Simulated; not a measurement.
## Charge state −1 of V_Cd in CdSe (P6_3mc)

One charge state (−1) of a vacancy in CdSe (P6_3mc), run in a cell of 72 host atoms with 1 Cd taken out.

Program: an electronic-structure code. Level of theory: plane-wave PAW DFT, r2SCAN; relaxation and single points of a defect supercell at fixed charge in a uniform background. Results are calculated unless marked as measured.

## 1. The structure

The cell holds 71 atoms: 35 Cd and 36 Se. Its edges and angles: a = 13.023 Å, b = 13.023 Å, c = 14.159 Å, α = 90.0°, β = 90.0°, γ = 120.0°. It derives from CdSe (space group P6_3mc). Nearest the centre at fractional (0.444, 0.556, 0.500): Se12 at 2.66 Å, Se43 at 2.66 Å, Se36 at 2.66 Å, Se38 at 2.66 Å, Cd14 at 4.34 Å, Cd45 at 4.34 Å, Cd37 at 4.34 Å, Cd10 at 4.34 Å. The cell carries charge −1.

Screening for the image-charge correction: ε∞ = (8.02, 8.02, 8.09), ε0 = (11.43, 11.43, 12.09), computed on the host (DFPT, PBEsol, on the r2SCAN cell), and a cell off the functional's own equilibrium shifts the ionic part.

The cell's shortest repeat is 13.0 Å.

Spin is on, and the cell's moment is fixed at 1 μB.

## 2. Geometry, r2SCAN

Each atom starts 0.05 Å or so off its site in a random direction: a symmetric start keeps its symmetry, and would miss off-centre moves and Jahn–Teller distortions. Forces are taken at one point at (¼, ¼, ¼). The cell holds 1 electron more than the neutral one, with a uniform background that keeps it neutral on the whole. The electron count is odd, so at least one spin is unpaired; this run locks the moment at 1 μB.

qm1_M1.relax/input.yaml

```yaml
crystal:
  lattice:
    - [13.02269577, 0.0, 0.0]
    - [-6.51134789, 11.27798537, 0.0]
    - [0.0, 0.0, 14.15932736]
  atoms:
    - { symbol: Cd, position: [0.11111111, 0.22222222, 2.861e-05] }
    - { symbol: Cd, position: [0.22222222, 0.11111111, 0.25002861] }
    - { symbol: Se, position: [0.11111111, 0.22222222, 0.18797139] }
    - { symbol: Se, position: [0.22222222, 0.11111111, 0.43797139] }
    - { symbol: Cd, position: [0.11111111, 0.22222222, 0.50002861] }
    - { symbol: Cd, position: [0.22222222, 0.11111111, 0.75002861] }
    - { symbol: Se, position: [0.11111111, 0.22222222, 0.68797139] }
    - { symbol: Se, position: [0.22222222, 0.11111111, 0.93797139] }
    - { symbol: Cd, position: [0.11111111, 0.55555556, 2.861e-05] }
    - { symbol: Cd, position: [0.22222222, 0.44444444, 0.25002861] }
    - { symbol: Se, position: [0.11111111, 0.55555556, 0.18797139] }
    - { symbol: Se, position: [0.22222222, 0.44444444, 0.43797139] }
    - { symbol: Cd, position: [0.11111111, 0.55555556, 0.50002861] }
    - { symbol: Cd, position: [0.22222222, 0.44444444, 0.75002861] }
    - { symbol: Se, position: [0.11111111, 0.55555556, 0.68797139] }
    - { symbol: Se, position: [0.22222222, 0.44444444, 0.93797139] }
    - { symbol: Cd, position: [0.11111111, 0.88888889, 2.861e-05] }
    - { symbol: Cd, position: [0.22222222, 0.77777778, 0.25002861] }
    - { symbol: Se, position: [0.11111111, 0.88888889, 0.18797139] }
    - { symbol: Se, position: [0.22222222, 0.77777778, 0.43797139] }
    - { symbol: Cd, position: [0.11111111, 0.88888889, 0.50002861] }
    - { symbol: Cd, position: [0.22222222, 0.77777778, 0.75002861] }
    - { symbol: Se, position: [0.11111111, 0.88888889, 0.68797139] }
    - { symbol: Se, position: [0.22222222, 0.77777778, 0.93797139] }
    - { symbol: Cd, position: [0.44444444, 0.22222222, 2.861e-05] }
    - { symbol: Cd, position: [0.55555556, 0.11111111, 0.25002861] }
    - { symbol: Se, position: [0.44444444, 0.22222222, 0.18797139] }
    - { symbol: Se, position: [0.55555556, 0.11111111, 0.43797139] }
    - { symbol: Cd, position: [0.44444444, 0.22222222, 0.50002861] }
    - { symbol: Cd, position: [0.55555556, 0.11111111, 0.75002861] }
    - { symbol: Se, position: [0.44444444, 0.22222222, 0.68797139] }
    - { symbol: Se, position: [0.55555556, 0.11111111, 0.93797139] }
    - { symbol: Cd, position: [0.44444444, 0.55555556, 2.861e-05] }
    - { symbol: Cd, position: [0.55555556, 0.44444444, 0.25002861] }
    - { symbol: Se, position: [0.44444444, 0.55555556, 0.18797139] }
    - { symbol: Se, position: [0.55555556, 0.44444444, 0.43797139] }
    - { symbol: Cd, position: [0.55555556, 0.44444444, 0.75002861] }
    - { symbol: Se, position: [0.44444444, 0.55555556, 0.68797139] }
    - { symbol: Se, position: [0.55555556, 0.44444444, 0.93797139] }
    - { symbol: Cd, position: [0.44444444, 0.88888889, 2.861e-05] }
    - { symbol: Cd, position: [0.55555556, 0.77777778, 0.25002861] }
    - { symbol: Se, position: [0.44444444, 0.88888889, 0.18797139] }
    - { symbol: Se, position: [0.55555556, 0.77777778, 0.43797139] }
    - { symbol: Cd, position: [0.44444444, 0.88888889, 0.50002861] }
    - { symbol: Cd, position: [0.55555556, 0.77777778, 0.75002861] }
    - { symbol: Se, position: [0.44444444, 0.88888889, 0.68797139] }
    - { symbol: Se, position: [0.55555556, 0.77777778, 0.93797139] }
    - { symbol: Cd, position: [0.77777778, 0.22222222, 2.861e-05] }
    - { symbol: Cd, position: [0.88888889, 0.11111111, 0.25002861] }
    - { symbol: Se, position: [0.77777778, 0.22222222, 0.18797139] }
    - { symbol: Se, position: [0.88888889, 0.11111111, 0.43797139] }
    - { symbol: Cd, position: [0.77777778, 0.22222222, 0.50002861] }
    - { symbol: Cd, position: [0.88888889, 0.11111111, 0.75002861] }
    - { symbol: Se, position: [0.77777778, 0.22222222, 0.68797139] }
    - { symbol: Se, position: [0.88888889, 0.11111111, 0.93797139] }
    - { symbol: Cd, position: [0.77777778, 0.55555556, 2.861e-05] }
    - { symbol: Cd, position: [0.88888889, 0.44444444, 0.25002861] }
    - { symbol: Se, position: [0.77777778, 0.55555556, 0.18797139] }
    - { symbol: Se, position: [0.88888889, 0.44444444, 0.43797139] }
    - { symbol: Cd, position: [0.77777778, 0.55555556, 0.50002861] }
    - { symbol: Cd, position: [0.88888889, 0.44444444, 0.75002861] }
    - { symbol: Se, position: [0.77777778, 0.55555556, 0.68797139] }
    - { symbol: Se, position: [0.88888889, 0.44444444, 0.93797139] }
    - { symbol: Cd, position: [0.77777778, 0.88888889, 2.861e-05] }
    - { symbol: Cd, position: [0.88888889, 0.77777778, 0.25002861] }
    - { symbol: Se, position: [0.77777778, 0.88888889, 0.18797139] }
    - { symbol: Se, position: [0.88888889, 0.77777778, 0.43797139] }
    - { symbol: Cd, position: [0.77777778, 0.88888889, 0.50002861] }
    - { symbol: Cd, position: [0.88888889, 0.77777778, 0.75002861] }
    - { symbol: Se, position: [0.77777778, 0.88888889, 0.68797139] }
    - { symbol: Se, position: [0.88888889, 0.77777778, 0.93797139] }
  host:
    repeats: [3, 3, 2]
    atoms:
      - { symbol: Cd, position: [0.33333333, 0.66666667, 5.722e-05] }
      - { symbol: Cd, position: [0.66666667, 0.33333333, 0.50005722] }
      - { symbol: Se, position: [0.33333333, 0.66666667, 0.37594278] }
      - { symbol: Se, position: [0.66666667, 0.33333333, 0.87594278] }
total_charge: -1
basis:
  ecutwfc: 500
  xc_grid: 2
hamiltonian:
  xc: r2scan
  pseudopotentials: { kind: paw, paw: { folder: soft_1 } }
kpoints:
  mp_grid: { grid: [1, 1, 1], shift: [0.25, 0.25, 0.25] }
magnetization:
  spin_polarized: true
  initial_magnetization: 1
  spin_locking: { lock_magnetization: hard }
scf:
  occupations: { method: fixed }
  max_iter: 100
output:
  forces: true
  charged_corrections:
    epsilon: [8.02, 8.02, 8.09]
    static_epsilon: [11.43, 11.43, 12.09]
    defect_position: [0.444444, 0.555556, 0.500029]
relax:
  f_tol: 0.02
  max_steps: 80
  random_displacement: { amplitude: 0.05, seed: 159 }
checkpoint:
  write: "../qm1_M1.relax.run"
  compress: false
  write_wavefunctions: true
  write_every: 100000
```

Command:

```
dft run input.yaml --threads 6 --pin off --max-ram 37683MiB --backend cuda --events-out ev --progress --plain --runs-dir out
```

Numbers of over 12 decimals in the logs are rounded to 6 here.

Output:

```text
[... repeated set-up lines and file paths are left out, and long positions are rounded to six places ...]
Warning: This run holds its total moment fixed (magnetization.spin_locking.lock_magnetization: hard) and mixes its density by anderson or broyden (scf.mixing.algorithm, typed or taken by auto). [...]
Engine: dft, x86_64-unknown-linux-gnu
Pseudopotentials: kind: paw
Pseudopotential: Cd, paw, valence charge 20, recommended cutoff 500 eV (meta_gga), soft_1/Cd.paw
Pseudopotential: Se, paw, valence charge 16, recommended cutoff 500 eV (meta_gga), soft_1/Se.paw
Functional definition: r2SCAN
  parameter k0 = 0.174
  parameter k1 = 0.065
  parameter a1 = 4.9479
  exchange = r2scan_x(k0 = k0, k1 = k1, a1 = a1)
  correlation = r2scan_c
device memory: the entry about to start is reckoned to put 17.8 GiB on a device that reports 54.3 GiB free
GPU FFT provider: cuFFT
GPU libraries: cuBLAS 13.8.2, cuFFT 12.4.0, cuSOLVER 12.3.4
Crystal: 71 atoms, lattice volume = 2079.577 Å³
Basis set: ecut = 500 eV, 52785 PW (Γ), exchange–correlation on 192×192×216 points (8 copies of the dense FFT grid, shifted against one another)
Bands: 767, of which v1, the nominal top of the filled ones, is band 639 counted from 1 (638 counted from 0)
Symmetry: 1 space group operations
k-points: 1
Non-local potential: Cd, projectors of the file, l = 0: 3, l = 1: 2, l = 2: 2, l = 3: 1
Non-local potential: Se, projectors of the file, l = 0: 2, l = 1: 2, l = 2: 3, l = 3: 1
PAW form: soft (Blöchl's): semilocal exchange-correlation on the pseudo side does not see the compensation charge
PAW frozen core: Cd, regenerated for the run's functional (the file was generated under x = pbe(κ = 0.804, μ = 0.219515), c = pbe(β = 0.066725))
PAW frozen core: Se, regenerated for the run's functional (the file was generated under x = pbe(κ = 0.804, μ = 0.219515), c = pbe(β = 0.066725))
PAW one-centre angular grid: Cd, 590 points (default); XC on 160 Gauss nodes
PAW one-centre angular grid: Se, 590 points (default); XC on 160 Gauss nodes
Initial density: superposition of atomic densities (chi_scale 0.1, normalization cell, long waves kept (reshape's long-wave potential 0.24 eV rms))
Starting moments: Σ|m| = 1 μB on 71 of 71 sites
Initial wavefunctions: pseudopotential atomic-orbital guess
GPU buffer pool allocated for 995328 grid points (all kernels)
GPU transforms: local potential and band sums: pruned to the plane-wave sphere, on 96×96×108
Functional: x = r2scan, c = r2scan; τ floored in thin density (d = 2e-4 eV/Å³)
SCF iter   1: F=—  HF=-486659.872187 eV  |F-HF|=—  |Δ(HF+E_count)|=         —  Δρ=2.51e-2 (↑2.51e-2 ↓2.51e-2)  dr2=4.87e1  dr2_τ=2.78e-2  dr2_m=7.38e-2  M=1.000 μB ∫|m|=1.036 μB  β_m=1.20  ethr=3.10e-3  ⟨swp⟩=5.0  Hψ=4192  notcnv=0  defer=250
preconditioner: auto → Resta (q_TF=auto, 2.515 Å⁻¹)  ε∞=3.5  [insulator: Δε(μ)=0.100 eV  Ē_g=13.078 eV  n_scr=562 (ndim 8)  ℏωp=20.6 eV  f_vac=0.179  ε∞_Penn≈3.5]
spin=Collinear: Resta preconditioning applied to the charge; magnetization (m = ρ↑ − ρ↓) channel mixes plain (no charge-response kernel on spin).
SCF iter   2: F=—  HF=-486650.339101 eV  |F-HF|=—  |Δ(HF+E_count)|=    9.53e0  Δρ=1.55e-2 (↑1.54e-2 ↓1.55e-2)  dr2=1.70e1  dr2_τ=1.47e-1  dr2_m=3.34e-3  M=1.000 μB ∫|m|=1.187 μB  β_m=1.20  ethr=3.10e-3  ⟨swp⟩=3.0  Hψ=2282  notcnv=0  defer=251  κ⁻¹=1.0e0(r=1)
SCF iter   3: F=—  HF=-486646.322822 eV  |F-HF|=—  |Δ(HF+E_count)|=    4.02e0  Δρ=6.34e-3 (↑6.34e-3 ↓6.13e-3)  dr2=1.80e0  dr2_τ=9.93e-3  dr2_m=1.46e-2  M=1.000 μB ∫|m|=1.240 μB  β_m=1.20  ethr=1.33e-3  ⟨swp⟩=3.0  Hψ=1897  notcnv=0  defer=253  κ⁻¹=2.4e-2(r=2)
SCF iter   4: F=—  HF=-486646.382055 eV  |F-HF|=—  |Δ(HF+E_count)|=   5.92e-2  Δρ=5.42e-3 (↑3.56e-3 ↓5.42e-3)  dr2=2.32e0  dr2_τ=5.47e-3  dr2_m=6.16e-2  M=1.000 μB ∫|m|=1.233 μB  β_m=1.20  ethr=1.41e-4  ⟨swp⟩=2.0  Hψ=2486  notcnv=0  defer=253  κ⁻¹=1.2e-2(r=3)
SCF iter   5: F=—  HF=-486646.373938 eV  |F-HF|=—  |Δ(HF+E_count)|=   8.12e-3  Δρ=5.27e-3 (↑3.54e-3 ↓5.27e-3)  dr2=2.23e0  dr2_τ=5.15e-3  dr2_m=5.42e-2  M=1.000 μB ∫|m|=1.227 μB  β_m=1.20  ethr=1.41e-4  ⟨swp⟩=1.0  Hψ=1494  notcnv=0  defer=251  κ⁻¹=2.9e-5(r=4)
SCF iter   6: F=—  HF=-486646.435324 eV  |F-HF|=—  |Δ(HF+E_count)|=   6.14e-2  Δρ=5.68e-3 (↑1.40e-3 ↓5.68e-3)  dr2=2.55e0  dr2_τ=8.96e-3  dr2_m=1.64e-1  M=1.000 μB ∫|m|=1.338 μB  β_m=1.20  ethr=1.41e-4  ⟨swp⟩=4.5  Hψ=2438  notcnv=0  defer=252  κ⁻¹=5.5e-6(r=5)
SCF iter   7: F=—  HF=-486646.349869 eV  |F-HF|=—  |Δ(HF+E_count)|=   8.55e-2  Δρ=3.02e-3 (↑5.73e-4 ↓3.02e-3)  dr2=8.00e-1  dr2_τ=1.98e-3  dr2_m=4.43e-2  M=1.000 μB ∫|m|=1.204 μB  β_m=1.20  ethr=1.41e-4  ⟨swp⟩=2.5  Hψ=2157  notcnv=0  defer=252  κ⁻¹=5.3e-6(r=6)
SCF iter   8: F=—  HF=-486646.321693 eV  |F-HF|=—  |Δ(HF+E_count)|=   2.82e-2  Δρ=2.55e-3 (↑5.22e-4 ↓2.55e-3)  dr2=5.96e-1  dr2_τ=1.34e-3  dr2_m=3.00e-2  M=1.000 μB ∫|m|=1.192 μB  β_m=1.20  ethr=6.26e-5  ⟨swp⟩=2.0  Hψ=1783  notcnv=0  defer=252  κ⁻¹=4.4e-6(r=7)
SCF iter   9: F=—  HF=-486646.303747 eV  |F-HF|=—  |Δ(HF+E_count)|=   1.79e-2  Δρ=2.34e-3 (↑4.93e-4 ↓2.34e-3)  dr2=4.64e-1  dr2_τ=1.24e-3  dr2_m=2.75e-2  M=1.000 μB ∫|m|=1.189 μB  β_m=1.20  ethr=4.66e-5  ⟨swp⟩=2.5  Hψ=1864  notcnv=0  defer=253  κ⁻¹=4.3e-6(r=8)
[...]
relax step   9: F+E_penalty+E_count = -486647.18548799 eV  Δ(F+E_penalty+E_count) = -1.805e-3 eV  max|allowed force component| = 7.543e-3 eV/Å  Δτ_max = 0.0205 Å  (13 SCF iters, accepted)
NSCF: frozen V_eff on 1 k-points
the band table was solved once a step of the walk had ended and its energy, with any forces and stress, was formed, with the checks that follow a solve (6131 applications of the Hamiltonian). They found nothing against the state; [...]
iter 1 solved again at ethr=2.59e-12 eV; its pass at ethr=3.10e-3 eV (dr2=3.30e-8 eV) is discarded
SCF iter   1: F=—  HF=-486647.185488 eV  |F-HF|=—  |Δ(HF+E_count)|=         —  Δρ=9.16e-7 (↑8.88e-7 ↓9.16e-7)  dr2=3.30e-8  dr2_τ=4.85e-10  dr2_m=5.43e-10  M=1.000 μB ∫|m|=1.172 μB  β_m=1.20  ethr=2.59e-12  ⟨swp⟩=2.0  Hψ=5539  notcnv=0
SCF iter   2: F=-486647.185488 eV  HF=-486647.185488 eV  |F-HF|=3.18e-8  |Δ(HF+E_count)|=   3.22e-8  Δρ=7.15e-7 (↑7.03e-7 ↓7.15e-7)  dr2=2.22e-8  dr2_τ=2.52e-10  dr2_m=5.08e-11  M=1.000 μB ∫|m|=1.172 μB  ethr=2.58e-12  ⟨swp⟩=3.0  Hψ=3195  notcnv=0
SCF 10 converged in 2 iterations: F = -486647.185488 eV  dr2 = 2.22e-8
NSCF: frozen V_eff on 1 k-points
the band table was solved once a step of the walk had ended and its energy, with any forces and stress, was formed, with the checks that follow a solve (4709 applications of the Hamiltonian). They found nothing against the state; [...]
SCF converged after 2 iterations
Stability not checked: this state was not tested for a lower state beside it, because the mixer in use, unlike msr1, does not test its closes by its own steps (another_mixer; see scf.mixing.algorithm and scf.lower_state_search)
Magnetization: 1.0000 μB (639.0000 up, 638.0000 down)
Absolute magnetization: 1.1594 μB (∫|ρ↑−ρ↓|, with the PAW one-centre terms)
Spin contamination: 0.0030 ħ² per cell (⟨S²⟩ above its minimum at these occupations)
Per-site moments (μB) at R_I (Å): [(0.000107912, 1.093263), (0.000126263, 1.097904), (0.00188834, 1.096447), [... 68 left out ...]
Free energy (F): -486647.185488 eV
Harris-Foulkes:  -486647.185488 eV  (|F-HF|=3.18e-8)
Internal energy: -486647.185488 eV  (E = F + TS)
E sigma→0 (E₀):  -486647.185488 eV
Fermi energy:    6.344910 (↑ 6.305298, ↓ 6.344910) eV
--- Per-component energies (eV) ---
  E_band       = -33758.631490
  E_kinetic    = 19412.790016
  E_local      = -239360.048606  (includes V_loc(G=0)·N_el)
  E_nonlocal   = -8491.201826
  E_hartree    = 116283.387833
  E_xc         = -8109.026333
  E_vxc        = -11079.396928  (∫ρ·V_xc dr)
  E_paw        = -221377.345569  (= ΣΔE_a)
  E_vpaw       = -27502.947252  (= ΣTr[D̂ρ^β])
  E_aug_tail   = 0.000177  (compensation charges beyond the density's cutoff)
  E_vtau       = 695.398375  (kinetic-family band-sum trace: ∫τ·v_τ [+ j·A + Jᵃ·Aᵃ] dr)
  E_ewald      = -144922.443054
  E_core_change = -83.298126  (= ΣΔE_core)
  E_smearing   = -0.000000  (= −TS)
  E_closure    = 0.000000  (closes the sum)
  E_deformation_potential = -12.347108  (in the stress; not in F)
  Σ components = -486647.185488   (vs F -486647.185488, Δ=0.00e0)
--- Forces (eV/Å), atoms counted from 1 ---
  atom   1  Cd     0.00145769    -0.00139442     0.00052713
  atom   2  Cd    -0.00304361    -0.00016948    -0.00037342
  [... 7 atoms left out ...]
  atom  10  Cd     0.00125975     0.00355136    -0.00194127
  [... 1 atom left out ...]
  atom  12  Se     0.00123912     0.00621449    -0.00129869
  [... 1 atom left out ...]
  atom  14  Cd    -0.00144702     0.00237931     0.00042793
  [... 19 atoms left out ...]
  atom  34  Cd     0.00130372    -0.00126621     0.00165795
  [... 1 atom left out ...]
  atom  36  Se    -0.00058132    -0.00081380     0.00123062
  atom  37  Cd     0.00017043    -0.00111984     0.00320528
  atom  38  Se    -0.00074445     0.00141520    -0.00107526
  [... 2 atoms left out ...]
  atom  41  Cd     0.00093258    -0.00427367    -0.00240255
  [... 1 atom left out ...]
  atom  43  Se    -0.00161181    -0.00385745    -0.00053147
  [... 1 atom left out ...]
  atom  45  Cd    -0.00152965     0.00052838    -0.00199499
  [... 26 atoms left out ...]
  max |Σ_I F_I| component: 1.18e-3 eV/Å
--- Charged-cell corrections in eV (Makov–Payne, q = -1.000 e, ε = [11.430, 11.430, 12.090]) ---
  F (periodic)     = -486647.185488  (uncorrected; the corrections below are reported, never added to it)
  E_corr1          = +0.137775  (monopole, q²α_M/2ε̄L, of the cell on which ε is isotropic)
  F Makov-Payne    = -486647.047713  (F + E_corr1; no measured alignment; for a localised charge, not one spread in a band: unchecked)
  no potential alignment in this run, which stands beside a crystal: run the host's input off dft write-host-input, and read the two finished runs by dft place-levels (neither reads a slab, a wire or a sheet, whose cell leaves a vacuum)
--- Band table (eV) ---
  k-point 0 ↑: bands = ["-98.0204", "-98.0202", "-98.0198", "-98.0145", [... 759 left out ...] "14.7819", "14.8154", "14.8554", "14.8902"]
  k-point 0 ↓: bands = ["-98.0194", "-98.0186", "-98.0184", "-98.0143", [... 759 left out ...] "14.7891", "14.8260", "14.8670", "14.8970"]
--- Relaxed structure (9 steps of the walk, 8 accepted, 0 SCFs on fresh bases) ---
  F+E_penalty+E_count = -486647.18548799 eV   max|allowed force component| = 7.543e-3 eV/Å
  atoms:
    - { symbol: Cd, position: [0.111784, 0.224293, -5.437120614127398e-5] }
    - { symbol: Cd, position: [0.222783, 0.110901, 0.251079] }
    [... 7 atoms left out ...]
    - { symbol: Cd, position: [0.223464, 0.443736, 0.259178] }
    [... 1 atom left out ...]
    - { symbol: Se, position: [0.240284, 0.454392, 0.442696] }
    [... 1 atom left out ...]
    - { symbol: Cd, position: [0.236522, 0.449301, 0.746184] }
    [... 19 atoms left out ...]
    - { symbol: Cd, position: [0.554652, 0.445650, 0.253925] }
    [... 1 atom left out ...]
    - { symbol: Se, position: [0.553306, 0.446623, 0.439858] }
    - { symbol: Cd, position: [0.550897, 0.450154, 0.747943] }
    - { symbol: Se, position: [0.446484, 0.554792, 0.670369] }
    [... 2 atoms left out ...]
    - { symbol: Cd, position: [0.556540, 0.776522, 0.258604] }
    [... 1 atom left out ...]
    - { symbol: Se, position: [0.546543, 0.761054, 0.442372] }
    [... 1 atom left out ...]
    - { symbol: Cd, position: [0.551593, 0.764457, 0.746560] }
    [... 26 atoms left out ...]
```

It took 64 s on 1 × NVIDIA H100 80GB HBM3 with 6 threads of AMD EPYC 7R13 (Zen 3), shared host; peak memory 6.6 GiB.

Relaxation path:

| step | energy less that of the first step (eV) | largest force component (eV/Å) |
| --- | --- | --- |
| 1 | 0.0000 | 0.7003 |
| 2 | -0.7353 | 0.5490 |
| 3 | -0.8850 | 0.1981 |
| 4 | -0.8847 | 0.1339 |
| 5 | -0.8961 | 0.1085 |
| 6 | -0.8997 | 0.0707 |
| 7 | -0.9025 | 0.0322 |
| 8 | -0.9027 | 0.0405 |
| 9 | -0.9045 | 0.0075 |

Relaxation step 4 was tried and not accepted.

The atoms that moved most (Å, from the sites as typed, ahead of the random displacement, the mean shift of all atoms taken out):

| atom | dx | dy | dz | length |
| --- | --- | --- | --- | --- |
| Se38 | 0.024 | -0.009 | -0.250 | 0.251 |
| Se12 | 0.163 | 0.112 | 0.066 | 0.209 |
| Se43 | -0.016 | -0.189 | 0.062 | 0.199 |
| Cd14 | 0.147 | 0.055 | -0.055 | 0.166 |
| Cd45 | 0.028 | -0.150 | -0.050 | 0.161 |
| Cd5 | -0.033 | 0.138 | -0.042 | 0.147 |
| Cd68 | -0.135 | -0.033 | -0.041 | 0.145 |
| Cd10 | 0.014 | -0.008 | 0.129 | 0.130 |

The largest force component ends at 0.0075 eV/Å, within the tolerance of 0.02 eV/Å. The energy fell by 0.90 eV, counted from the randomly displaced start.

Neighbours of the ideal centre at the end:

| atom | distance (Å) |
| --- | --- |
| Se38 | 2.412 |
| Se12 | 2.441 |
| Se43 | 2.457 |
| Se36 | 2.600 |
| Cd14 | 4.201 |
| Cd45 | 4.212 |
| Cd10 | 4.224 |
| Cd41 | 4.230 |
| Cd5 | 4.235 |
| Cd13 | 4.242 |
| Cd44 | 4.244 |
| Cd37 | 4.246 |
| Cd68 | 4.250 |
| Cd34 | 4.278 |
| Cd60 | 4.285 |
| Cd29 | 4.289 |

(Continued in part 2 of 2.)

[Logs are printed without paths, hosts, clocks, repeated set-up lines and the standing remarks that a program may print on its own settings, such as how far it seeks lower states.]

[Hosts, paths, dates, database ids (printed as entryN), source tags and the programs' standing remarks are cut or masked in the printed files.]

[A defect's name tells the site on which it was built; relaxed atoms can leave that site.]

[For some hosts the program warned that the k-mesh of the response run may be too coarse for force constants and the static dielectric constant; such warnings are not shown here.]
